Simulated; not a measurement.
# The hydrogen on a lattice site H_N in Be3N2 (P6_3/mmc) at charge +3

One charge state (+3) of a hydrogen on a lattice site in Be3N2 (P6_3/mmc), run in a cell of 120 host atoms with 1 N taken out and 1 H put in.

Main program and level: unnamed code; plane-wave PAW DFT, PBEsol and r2SCAN; relaxation and single points of a defect supercell at fixed charge in a uniform background.

## 1. Starting point

The cell holds 120 atoms: 72 Be, 47 N and 1 H. Its edges and angles: a = 9.829 Å, b = 9.829 Å, c = 9.710 Å, α = 90.0°, β = 90.0°, γ = 120.0°. It derives from Be3N2 (space group P6_3/mmc). Nearest the centre at fractional (0.500, 0.500, 0.500): H112 at 0.00 Å, Be42 at 1.81 Å, Be70 at 1.81 Å, Be95 at 1.81 Å, Be94 at 1.81 Å, Be101 at 1.81 Å, Be6 at 1.81 Å, Be103 at 2.43 Å. The cell carries charge +3.

Screening for the image-charge correction: ε∞ = (4.54, 4.54, 5.47), ε0 = (11.71, 11.71, 32.82), from a response run on this crystal (DFPT, PBEsol) at that run's own cell.

The cell's shortest repeat is 9.7 Å.

Spin is on, and the cell's moment is fixed at 1 μB.

## 2. Relaxation, PBEsol

Random displacements of about 0.05 Å break the site symmetry at the start, so that the relaxation can reach a distorted minimum if there is one. Forces are taken at one point at (¼, ¼, ¼). The cell holds 3 electrons fewer than the neutral one, with a uniform background that keeps it neutral on the whole. The electron count is odd, so at least one spin is unpaired; this run locks the moment at 1 μB.

File qp3_M1.relax/input.yaml:

```yaml
crystal:
  lattice:
    - [8.51188336, 4.91433815, 0.0]
    - [-8.51188336, 4.91433815, 0.0]
    - [0.0, 0.0, 9.71005664]
  atoms:
    - { symbol: Be, position: [0.0, 0.33333333, 0.07824696] }
    - { symbol: Be, position: [0.16666667, 0.16666667, 0.07824696] }
    - { symbol: Be, position: [0.33333333, 0.0, 0.07824696] }
    - { symbol: Be, position: [0.0, 0.16666667, 0.57824696] }
    - { symbol: Be, position: [0.16666667, 0.0, 0.57824696] }
    - { symbol: Be, position: [0.33333333, 0.33333333, 0.57824696] }
    - { symbol: Be, position: [0.0, 0.16666667, 0.92175304] }
    - { symbol: Be, position: [0.16666667, 0.0, 0.92175304] }
    - { symbol: Be, position: [0.33333333, 0.33333333, 0.92175304] }
    - { symbol: Be, position: [0.0, 0.33333333, 0.42175304] }
    - { symbol: Be, position: [0.16666667, 0.16666667, 0.42175304] }
    - { symbol: Be, position: [0.33333333, 0.0, 0.42175304] }
    - { symbol: Be, position: [0.0, 0.0, 0.25] }
    - { symbol: Be, position: [0.16666667, 0.33333333, 0.25] }
    - { symbol: Be, position: [0.33333333, 0.16666667, 0.25] }
    - { symbol: Be, position: [0.0, 0.0, 0.75] }
    - { symbol: Be, position: [0.16666667, 0.33333333, 0.75] }
    - { symbol: Be, position: [0.33333333, 0.16666667, 0.75] }
    - { symbol: "N", position: [0.0, 0.0, 0.0] }
    - { symbol: "N", position: [0.16666667, 0.33333333, 0.0] }
    - { symbol: "N", position: [0.33333333, 0.16666667, 0.0] }
    - { symbol: "N", position: [0.0, 0.0, 0.5] }
    - { symbol: "N", position: [0.16666667, 0.33333333, 0.5] }
    - { symbol: "N", position: [0.33333333, 0.16666667, 0.5] }
    - { symbol: "N", position: [0.0, 0.33333333, 0.25] }
    - { symbol: "N", position: [0.16666667, 0.16666667, 0.25] }
    - { symbol: "N", position: [0.33333333, 0.0, 0.25] }
    - { symbol: "N", position: [0.0, 0.16666667, 0.75] }
    - { symbol: "N", position: [0.16666667, 0.0, 0.75] }
    - { symbol: "N", position: [0.33333333, 0.33333333, 0.75] }
    - { symbol: Be, position: [0.0, 0.83333333, 0.07824696] }
    - { symbol: Be, position: [0.16666667, 0.66666667, 0.07824696] }
    - { symbol: Be, position: [0.33333333, 0.5, 0.07824696] }
    - { symbol: Be, position: [0.0, 0.66666667, 0.57824696] }
    - { symbol: Be, position: [0.16666667, 0.5, 0.57824696] }
    - { symbol: Be, position: [0.33333333, 0.83333333, 0.57824696] }
    - { symbol: Be, position: [0.0, 0.66666667, 0.92175304] }
    - { symbol: Be, position: [0.16666667, 0.5, 0.92175304] }
    - { symbol: Be, position: [0.33333333, 0.83333333, 0.92175304] }
    - { symbol: Be, position: [0.0, 0.83333333, 0.42175304] }
    - { symbol: Be, position: [0.16666667, 0.66666667, 0.42175304] }
    - { symbol: Be, position: [0.33333333, 0.5, 0.42175304] }
    - { symbol: Be, position: [0.0, 0.5, 0.25] }
    - { symbol: Be, position: [0.16666667, 0.83333333, 0.25] }
    - { symbol: Be, position: [0.33333333, 0.66666667, 0.25] }
    - { symbol: Be, position: [0.0, 0.5, 0.75] }
    - { symbol: Be, position: [0.16666667, 0.83333333, 0.75] }
    - { symbol: Be, position: [0.33333333, 0.66666667, 0.75] }
    - { symbol: "N", position: [0.0, 0.5, 0.0] }
    - { symbol: "N", position: [0.16666667, 0.83333333, 0.0] }
    - { symbol: "N", position: [0.33333333, 0.66666667, 0.0] }
    - { symbol: "N", position: [0.0, 0.5, 0.5] }
    - { symbol: "N", position: [0.16666667, 0.83333333, 0.5] }
    - { symbol: "N", position: [0.33333333, 0.66666667, 0.5] }
    - { symbol: "N", position: [0.0, 0.83333333, 0.25] }
    - { symbol: "N", position: [0.16666667, 0.66666667, 0.25] }
    - { symbol: "N", position: [0.33333333, 0.5, 0.25] }
    - { symbol: "N", position: [0.0, 0.66666667, 0.75] }
    - { symbol: "N", position: [0.16666667, 0.5, 0.75] }
    - { symbol: "N", position: [0.33333333, 0.83333333, 0.75] }
    - { symbol: Be, position: [0.5, 0.33333333, 0.07824696] }
    - { symbol: Be, position: [0.66666667, 0.16666667, 0.07824696] }
    - { symbol: Be, position: [0.83333333, 0.0, 0.07824696] }
    - { symbol: Be, position: [0.5, 0.16666667, 0.57824696] }
    - { symbol: Be, position: [0.66666667, 0.0, 0.57824696] }
    - { symbol: Be, position: [0.83333333, 0.33333333, 0.57824696] }
    - { symbol: Be, position: [0.5, 0.16666667, 0.92175304] }
    - { symbol: Be, position: [0.66666667, 0.0, 0.92175304] }
    - { symbol: Be, position: [0.83333333, 0.33333333, 0.92175304] }
    - { symbol: Be, position: [0.5, 0.33333333, 0.42175304] }
    - { symbol: Be, position: [0.66666667, 0.16666667, 0.42175304] }
    - { symbol: Be, position: [0.83333333, 0.0, 0.42175304] }
    - { symbol: Be, position: [0.5, 0.0, 0.25] }
    - { symbol: Be, position: [0.66666667, 0.33333333, 0.25] }
    - { symbol: Be, position: [0.83333333, 0.16666667, 0.25] }
    - { symbol: Be, position: [0.5, 0.0, 0.75] }
    - { symbol: Be, position: [0.66666667, 0.33333333, 0.75] }
    - { symbol: Be, position: [0.83333333, 0.16666667, 0.75] }
    - { symbol: "N", position: [0.5, 0.0, 0.0] }
    - { symbol: "N", position: [0.66666667, 0.33333333, 0.0] }
    - { symbol: "N", position: [0.83333333, 0.16666667, 0.0] }
    - { symbol: "N", position: [0.5, 0.0, 0.5] }
    - { symbol: "N", position: [0.66666667, 0.33333333, 0.5] }
    - { symbol: "N", position: [0.83333333, 0.16666667, 0.5] }
    - { symbol: "N", position: [0.5, 0.33333333, 0.25] }
    - { symbol: "N", position: [0.66666667, 0.16666667, 0.25] }
    - { symbol: "N", position: [0.83333333, 0.0, 0.25] }
    - { symbol: "N", position: [0.5, 0.16666667, 0.75] }
    - { symbol: "N", position: [0.66666667, 0.0, 0.75] }
    - { symbol: "N", position: [0.83333333, 0.33333333, 0.75] }
    - { symbol: Be, position: [0.5, 0.83333333, 0.07824696] }
    - { symbol: Be, position: [0.66666667, 0.66666667, 0.07824696] }
    - { symbol: Be, position: [0.83333333, 0.5, 0.07824696] }
    - { symbol: Be, position: [0.5, 0.66666667, 0.57824696] }
    - { symbol: Be, position: [0.66666667, 0.5, 0.57824696] }
    - { symbol: Be, position: [0.83333333, 0.83333333, 0.57824696] }
    - { symbol: Be, position: [0.5, 0.66666667, 0.92175304] }
    - { symbol: Be, position: [0.66666667, 0.5, 0.92175304] }
    - { symbol: Be, position: [0.83333333, 0.83333333, 0.92175304] }
    - { symbol: Be, position: [0.5, 0.83333333, 0.42175304] }
    - { symbol: Be, position: [0.66666667, 0.66666667, 0.42175304] }
    - { symbol: Be, position: [0.83333333, 0.5, 0.42175304] }
    - { symbol: Be, position: [0.5, 0.5, 0.25] }
    - { symbol: Be, position: [0.66666667, 0.83333333, 0.25] }
    - { symbol: Be, position: [0.83333333, 0.66666667, 0.25] }
    - { symbol: Be, position: [0.5, 0.5, 0.75] }
    - { symbol: Be, position: [0.66666667, 0.83333333, 0.75] }
    - { symbol: Be, position: [0.83333333, 0.66666667, 0.75] }
    - { symbol: "N", position: [0.5, 0.5, 0.0] }
    - { symbol: "N", position: [0.66666667, 0.83333333, 0.0] }
    - { symbol: "N", position: [0.83333333, 0.66666667, 0.0] }
    - { symbol: H, position: [0.5, 0.5, 0.5] }
    - { symbol: "N", position: [0.66666667, 0.83333333, 0.5] }
    - { symbol: "N", position: [0.83333333, 0.66666667, 0.5] }
    - { symbol: "N", position: [0.5, 0.83333333, 0.25] }
    - { symbol: "N", position: [0.66666667, 0.66666667, 0.25] }
    - { symbol: "N", position: [0.83333333, 0.5, 0.25] }
    - { symbol: "N", position: [0.5, 0.66666667, 0.75] }
    - { symbol: "N", position: [0.66666667, 0.5, 0.75] }
    - { symbol: "N", position: [0.83333333, 0.83333333, 0.75] }
  host:
    repeats: [2, 2, 1]
    atoms:
      - { symbol: Be, position: [0.0, 0.66666667, 0.07824696] }
      - { symbol: Be, position: [0.33333333, 0.33333333, 0.07824696] }
      # ... 28 more atoms of the perfect host
total_charge: 3
basis:
  ecutwfc: 420
  xc_grid: 2
hamiltonian:
  xc: pbesol
kpoints:
  mp_grid: { grid: [1, 1, 1], shift: [0.25, 0.25, 0.25] }
magnetization:
  spin_polarized: true
  initial_magnetization: 1
  spin_locking: { lock_magnetization: hard }
scf:
  occupations: { method: fixed }
  max_iter: 100
output:
  forces: true
  charged_corrections:
    epsilon: [4.54, 4.54, 5.47]
    static_epsilon: [11.71, 11.71, 32.82]
    defect_position: [0.5, 0.5, 0.5]
relax:
  f_tol: 0.02
  max_steps: 80
  random_displacement: { amplitude: 0.05, seed: 9434 }
checkpoint:
  write: "../qp3_M1.relax.run"
  compress: false
  write_wavefunctions: true
  write_every: 100000
```

The run is started by

```sh
> dft run input.yaml --threads 4 --pin off --max-ram 7536MiB --backend cpu --events-out ev --progress --plain --runs-dir out
```

Numbers of over 12 decimals in the logs are rounded to 6 here.

Log:

```text
[... repeated set-up lines and file paths are left out, and long positions are rounded to six places ...]
Engine: dft, aarch64-unknown-linux-gnu
Pseudopotentials: kind: paw
Pseudopotential: Be, paw, valence charge 2, recommended cutoff 420 eV (normal), Be.paw
Pseudopotential: N, paw, valence charge 5, recommended cutoff 420 eV (normal), N.paw
Pseudopotential: H, paw, valence charge 1, recommended cutoff 420 eV (normal), H.paw
Functional definition: PBEsol
  exchange = pbesol_x
  correlation = pbesol_c
Crystal: 120 atoms, lattice volume = 812.349 Å³
Basis set: ecut = 420 eV, 15933 PW (Γ), exchange–correlation on 144×144×144 points (8 copies of the dense FFT grid, shifted against one another)
Bands: 309, of which v1, the nominal top of the filled ones, is band 189 counted from 1 (188 counted from 0)
Symmetry: 1 space group operations
k-points: 1
Non-local potential: Be, projectors of the file, l = 0: 2, l = 1: 2, l = 2: 1
Non-local potential: N, projectors of the file, l = 0: 2, l = 1: 2, l = 2: 1
Non-local potential: H, projectors of the file, l = 0: 2, l = 1: 1
PAW form: soft (Blöchl's): semilocal exchange-correlation on the pseudo side does not see the compensation charge
PAW frozen core: Be, regenerated for the run's functional, and the local potential with it (the file was generated under x = pbe(κ = 0.804, μ = 0.219515), c = pbe(β = 0.066725))
PAW frozen core: N, regenerated for the run's functional, and the local potential with it (the file was generated under x = pbe(κ = 0.804, μ = 0.219515), c = pbe(β = 0.066725))
PAW one-centre angular grid: Be, 110 points (default); XC on 64 Gauss nodes
PAW one-centre angular grid: N, 110 points (default); XC on 64 Gauss nodes
PAW one-centre angular grid: H, 110 points (default); XC on 64 Gauss nodes
Initial density: superposition of atomic densities (chi_scale 0.1, normalization cell, long waves kept (reshape's long-wave potential 0.24 eV rms))
Starting moments: Σ|m| = 1 μB on 120 of 120 sites
Initial wavefunctions: pseudopotential atomic-orbital guess
Functional: x = pbesol(κ = 0.804, μ = 0.123457), c = pbesol(β = 0.046)
SCF iter   1: F=—  HF=-24509.097618 eV  |F-HF|=—  |Δ(HF+E_count)|=         —  Δρ=6.38e-2 (↑6.38e-2 ↓6.29e-2)  dr2=1.54e2  dr2_m=4.64e-2  M=1.000 μB ∫|m|=1.001 μB  β_m=0.30  ethr=3.10e-3  ⟨swp⟩=5.0  Hψ=2266  notcnv=0  defer=236
preconditioner: auto → Resta (q_TF=auto, 2.401 Å⁻¹)  ε∞=3.4  [insulator: Δε(μ)=0.071 eV  Ē_g=16.341 eV  n_scr=198 (ndim 8)  ℏωp=25.3 eV  f_vac=0.000  ε∞_Penn≈3.4]
spin=Collinear: Resta preconditioning applied to the charge; magnetization (m = ρ↑ − ρ↓) channel mixes plain (no charge-response kernel on spin).
SCF iter   2: F=—  HF=-24472.990180 eV  |F-HF|=—  |Δ(HF+E_count)|=    3.61e1  Δρ=3.22e-2 (↑3.22e-2 ↓3.14e-2)  dr2=3.96e1  dr2_m=1.12e-2  M=1.000 μB ∫|m|=1.010 μB  β_m=0.44  ethr=3.10e-3  ⟨swp⟩=2.0  Hψ=1016  notcnv=0  defer=236
SCF iter   3: F=—  HF=-24462.531639 eV  |F-HF|=—  |Δ(HF+E_count)|=    1.05e1  Δρ=1.31e-2 (↑1.29e-2 ↓1.31e-2)  dr2=3.42e0  dr2_m=1.10e-2  M=1.000 μB ∫|m|=1.054 μB  β_m=0.67  ethr=3.10e-3  ⟨swp⟩=2.0  Hψ=978  notcnv=0  defer=236
SCF iter   4: F=—  HF=-24462.179477 eV  |F-HF|=—  |Δ(HF+E_count)|=   3.52e-1  Δρ=5.55e-3 (↑4.31e-3 ↓5.55e-3)  dr2=1.08e0  dr2_m=8.50e-3  M=1.000 μB ∫|m|=1.106 μB  β_m=0.57  ethr=9.08e-4  ⟨swp⟩=3.0  Hψ=933  notcnv=0  defer=237
SCF iter   5: F=—  HF=-24461.986352 eV  |F-HF|=—  |Δ(HF+E_count)|=   1.93e-1  Δρ=1.07e-3 (↑8.67e-4 ↓1.07e-3)  dr2=3.40e-2  dr2_m=7.45e-4  M=1.000 μB ∫|m|=1.113 μB  β_m=0.66  ethr=2.86e-4  ⟨swp⟩=2.0  Hψ=644  notcnv=0  defer=237
SCF iter   6: F=—  HF=-24461.988960 eV  |F-HF|=—  |Δ(HF+E_count)|=   2.61e-3  Δρ=4.33e-4 (↑3.71e-4 ↓4.33e-4)  dr2=3.57e-3  dr2_m=1.18e-4  M=1.000 μB ∫|m|=1.114 μB  β_m=0.77  ethr=9.01e-6  ⟨swp⟩=2.0  Hψ=620  notcnv=0  defer=237
SCF iter   7: F=—  HF=-24461.990314 eV  |F-HF|=—  |Δ(HF+E_count)|=   1.35e-3  Δρ=2.40e-4 (↑1.64e-4 ↓2.40e-4)  dr2=1.60e-3  dr2_m=2.97e-5  M=1.000 μB ∫|m|=1.115 μB  β_m=0.68  ethr=9.46e-7  ⟨swp⟩=2.0  Hψ=912  notcnv=0  defer=237
SCF iter   8: F=—  HF=-24461.990152 eV  |F-HF|=—  |Δ(HF+E_count)|=   1.62e-4  Δρ=1.06e-4 (↑5.20e-5 ↓1.06e-4)  dr2=3.47e-4  dr2_m=9.92e-6  M=1.000 μB ∫|m|=1.115 μB  β_m=0.61  ethr=4.25e-7  ⟨swp⟩=2.0  Hψ=692  notcnv=0  defer=237
SCF iter   9: F=—  HF=-24461.990118 eV  |F-HF|=—  |Δ(HF+E_count)|=   3.39e-5  Δρ=3.59e-5 (↑2.40e-5 ↓3.59e-5)  dr2=2.99e-5  dr2_m=8.26e-7  M=1.000 μB ∫|m|=1.115 μB  β_m=0.58  ethr=9.20e-8  ⟨swp⟩=3.0  Hψ=704  notcnv=0  defer=237
SCF iter  10: F=—  HF=-24461.990117 eV  |F-HF|=—  |Δ(HF+E_count)|=   1.84e-6  Δρ=1.24e-5 (↑8.20e-6 ↓1.24e-5)  dr2=1.86e-6  dr2_m=1.63e-7  M=1.000 μB ∫|m|=1.115 μB  β_m=0.73  ethr=2.65e-9  ⟨swp⟩=3.0  Hψ=1286  notcnv=0
SCF iter  11: F=-24461.990117 eV  HF=-24461.990117 eV  |F-HF|=1.71e-7  |Δ(HF+E_count)|=   5.92e-7  Δρ=3.19e-6 (↑2.63e-6 ↓3.19e-6)  dr2=2.57e-7  dr2_m=6.68e-9  M=1.000 μB ∫|m|=1.115 μB  ethr=4.94e-10  ⟨swp⟩=2.0  Hψ=1003  notcnv=0
SCF 1 converged in 11 iterations: F = -24461.990117 eV  dr2 = 2.57e-7
  greatest PAW one-centre occupation: 0.790 electrons in one spin orbital (limit 2), on the N atom at site 84 (counted from 0), in its partial waves of l = 0
relax step   1: F+E_penalty+E_count = -24461.99011700 eV  Δ(F+E_penalty+E_count) = +0.000e0 eV  max|allowed force component| = 2.668e0 eV/Å  Δτ_max = 0.0000 Å  (11 SCF iters, dr2 threshold 1.00e-5 eV, accepted)
[...]
relax step   2: F+E_penalty+E_count = -24465.26767235 eV  Δ(F+E_penalty+E_count) = -3.278e0 eV  max|allowed force component| = 1.412e0 eV/Å  Δτ_max = 0.1515 Å  (7 SCF iters, dr2 threshold 1.00e-4 eV, accepted)
relax step   3: F+E_penalty+E_count = -24466.43021336 eV  Δ(F+E_penalty+E_count) = -1.163e0 eV  max|allowed force component| = 2.252e-1 eV/Å  Δτ_max = 0.1654 Å  (7 SCF iters, dr2 threshold 1.00e-4 eV, accepted)
relax step   4: F+E_penalty+E_count = -24466.33754091 eV  Δ(F+E_penalty+E_count) = +9.267e-2 eV  max|allowed force component| = 4.057e-1 eV/Å  Δτ_max = 0.0886 Å  (8 SCF iters, dr2 threshold 3.17e-6 eV, rejected (line search))
relax step   5: F+E_penalty+E_count = -24466.47849086 eV  Δ(F+E_penalty+E_count) = -4.828e-2 eV  max|allowed force component| = 3.588e-2 eV/Å  Δτ_max = 0.0433 Å  (10 SCF iters, accepted)
relax step   6: F+E_penalty+E_count = -24466.48120453 eV  Δ(F+E_penalty+E_count) = -2.714e-3 eV  max|allowed force component| = 3.602e-2 eV/Å  Δτ_max = 0.0351 Å  (8 SCF iters, accepted)
relax step   7: F+E_penalty+E_count = -24466.47157209 eV  Δ(F+E_penalty+E_count) = +9.632e-3 eV  max|allowed force component| = 1.498e-1 eV/Å  Δτ_max = 0.0301 Å  (7 SCF iters, rejected (line search))
[...]
relax step   8: F+E_penalty+E_count = -24466.48199603 eV  Δ(F+E_penalty+E_count) = -7.915e-4 eV  max|allowed force component| = 1.074e-2 eV/Å  Δτ_max = 0.0061 Å  (7 SCF iters, accepted)
NSCF: frozen V_eff on 1 k-points
the band table was solved once a step of the walk had ended and its energy, with any forces and stress, was formed, with the checks that follow a solve (3322 applications of the Hamiltonian). They found nothing against the state; [...]
SCF converged after 7 iterations
Stability checked in part: among states of this total moment the steps that led to this state did not find it unstable. No probe was made; neither looks for a lower state of another moment (fixed_total_moment; see scf.lower_state_search)
Magnetization: 1.0000 μB (189.0000 up, 188.0000 down)
Absolute magnetization: 1.1246 μB (∫|ρ↑−ρ↓|, with the PAW one-centre terms)
Spin contamination: 0.0003 ħ² per cell (⟨S²⟩ above its minimum at these occupations)
Per-site moments (μB) at R_I (Å): [(-0.000258621, 0.686127), (-0.000246895, 0.685385), (-0.000264119, 0.686170), [... 117 left out ...]
Free energy (F): -24466.481996 eV
Harris-Foulkes:  -24466.481996 eV  (|F-HF|=1.86e-10)
Internal energy: -24466.481996 eV  (E = F + TS)
E sigma→0 (E₀):  -24466.481996 eV
Fermi energy:    7.498366 (↑ 7.498366, ↓ 7.272684) eV
--- Per-component energies (eV) ---
  E_band       = 618.818533
  E_kinetic    = 7797.223149
  E_local      = -9808.505771  (includes V_loc(G=0)·N_el)
  E_nonlocal   = 2472.420218
  E_hartree    = 3152.493518
  E_xc         = -4252.885743
  E_vxc        = -5127.383200  (∫ρ·V_xc dr)
  E_paw        = -9896.063399  (= ΣΔE_a)
  E_vpaw       = -1019.926412  (= ΣTr[D̂ρ^β])
  E_aug_tail   = 0.003444  (compensation charges beyond the density's cutoff)
  E_ewald      = -13933.174313
  E_core_change = 2.006900  (= ΣΔE_core)
  E_smearing   = -0.000000  (= −TS)
  E_closure    = 0.000000  (closes the sum)
  E_deformation_potential = 55.768393  (in the stress; not in F)
  Σ components = -24466.481996   (vs F -24466.481996, Δ=0.00e0)
--- Forces (eV/Å), atoms counted from 1 ---
  atom   1  Be     0.00045952     0.00083882    -0.00118747
  atom   2  Be     0.00230784    -0.00267535     0.00074641
  [... 3 atoms left out ...]
  atom   6  Be    -0.00734440    -0.00287883     0.00019855
  [... 35 atoms left out ...]
  atom  42  Be     0.00316356     0.00034372     0.00305729
  [... 27 atoms left out ...]
  atom  70  Be     0.00008781    -0.00367185    -0.00362683
  [... 12 atoms left out ...]
  atom  83  N     -0.00658884     0.00302125    -0.00124308
  [... 10 atoms left out ...]
  atom  94  Be     0.00036195    -0.00436233     0.00047667
  atom  95  Be    -0.00246276    -0.00226302     0.00427751
  [... 5 atoms left out ...]
  atom 101  Be    -0.00062021    -0.00433994    -0.00248816
  [... 1 atom left out ...]
  atom 103  Be     0.00176909     0.00309022    -0.00553217
  [... 2 atoms left out ...]
  atom 106  Be     0.00208959    -0.00012059     0.00491272
  [... 5 atoms left out ...]
  atom 112  H      0.00221763     0.00414674     0.00231055
  [... 8 atoms left out ...]
  max |Σ_I F_I| component: 3.97e-5 eV/Å
--- Charged-cell corrections in eV (Makov–Payne, q = +3.000 e, ε = [11.710, 11.710, 32.820]) ---
  F (periodic)     = -24466.481996  (uncorrected; the corrections below are reported, never added to it)
  E_corr1          = +1.118591  (monopole, q²α_M/2ε̄L, of the cell on which ε is isotropic)
  F Makov-Payne    = -24465.363405  (F + E_corr1; no measured alignment; for a localised charge, not one spread in a band: unchecked)
  no potential alignment in this run, which stands beside a crystal: run the host's input off dft write-host-input, and read the two finished runs by dft place-levels (neither reads a slab, a wire or a sheet, whose cell leaves a vacuum)
--- Band table (eV) ---
  k-point 0 ↑: bands = ["-8.2578", "-7.9887", "-7.9840", "-7.8882", [... 301 left out ...] "19.4083", "19.4631", "19.4769", "19.4809"]
  k-point 0 ↓: bands = ["-8.2384", "-7.9705", "-7.9651", "-7.8707", [... 301 left out ...] "19.4169", "19.4707", "19.4857", "19.4887"]
--- Relaxed structure (8 steps of the walk, 6 accepted, 0 SCFs on fresh bases) ---
  F+E_penalty+E_count = -24466.48199603 eV   max|allowed force component| = 1.074e-2 eV/Å
  atoms:
    - { symbol: Be, position: [-0.000415, 0.332757, 0.078351] }
    - { symbol: Be, position: [0.164956, 0.165555, 0.076961] }
    [... 3 atoms left out ...]
    - { symbol: Be, position: [0.313761, 0.314227, 0.583172] }
    [... 35 atoms left out ...]
    - { symbol: Be, position: [0.313938, 0.500336, 0.417413] }
    [... 27 atoms left out ...]
    - { symbol: Be, position: [0.499896, 0.310409, 0.416129] }
    [... 12 atoms left out ...]
    - { symbol: N, position: [0.665903, 0.335266, 0.499809] }
    [... 10 atoms left out ...]
    - { symbol: Be, position: [0.499725, 0.688740, 0.583910] }
    - { symbol: Be, position: [0.691987, 0.500141, 0.585057] }
    [... 5 atoms left out ...]
    - { symbol: Be, position: [0.691698, 0.692031, 0.415328] }
    [... 1 atom left out ...]
    - { symbol: Be, position: [0.501052, 0.500862, 0.246040] }
    [... 2 atoms left out ...]
    - { symbol: Be, position: [0.500496, 0.500297, 0.754627] }
    [... 5 atoms left out ...]
    - { symbol: H, position: [0.491383, 0.497090, 0.500245] }
    [... 8 atoms left out ...]
```

The job ended after 3.3 min (4 threads of Arm Neoverse V2, shared host; peak memory 2.9 GiB; 13 min of CPU time).

(Part 1 of 3 ends here.)

[Logs are printed without paths, hosts, clocks, repeated set-up lines and the standing remarks that a program may print on its own settings, such as how far it seeks lower states.]

[Hosts, paths, dates, database ids (printed as entryN), source tags and the programs' standing remarks are cut or masked in the printed files.]

[A defect's name tells the site on which it was built; relaxed atoms can leave that site.]

[For some hosts the program warned that the k-mesh of the response run may be too coarse for force constants and the static dielectric constant; such warnings are not shown here.]
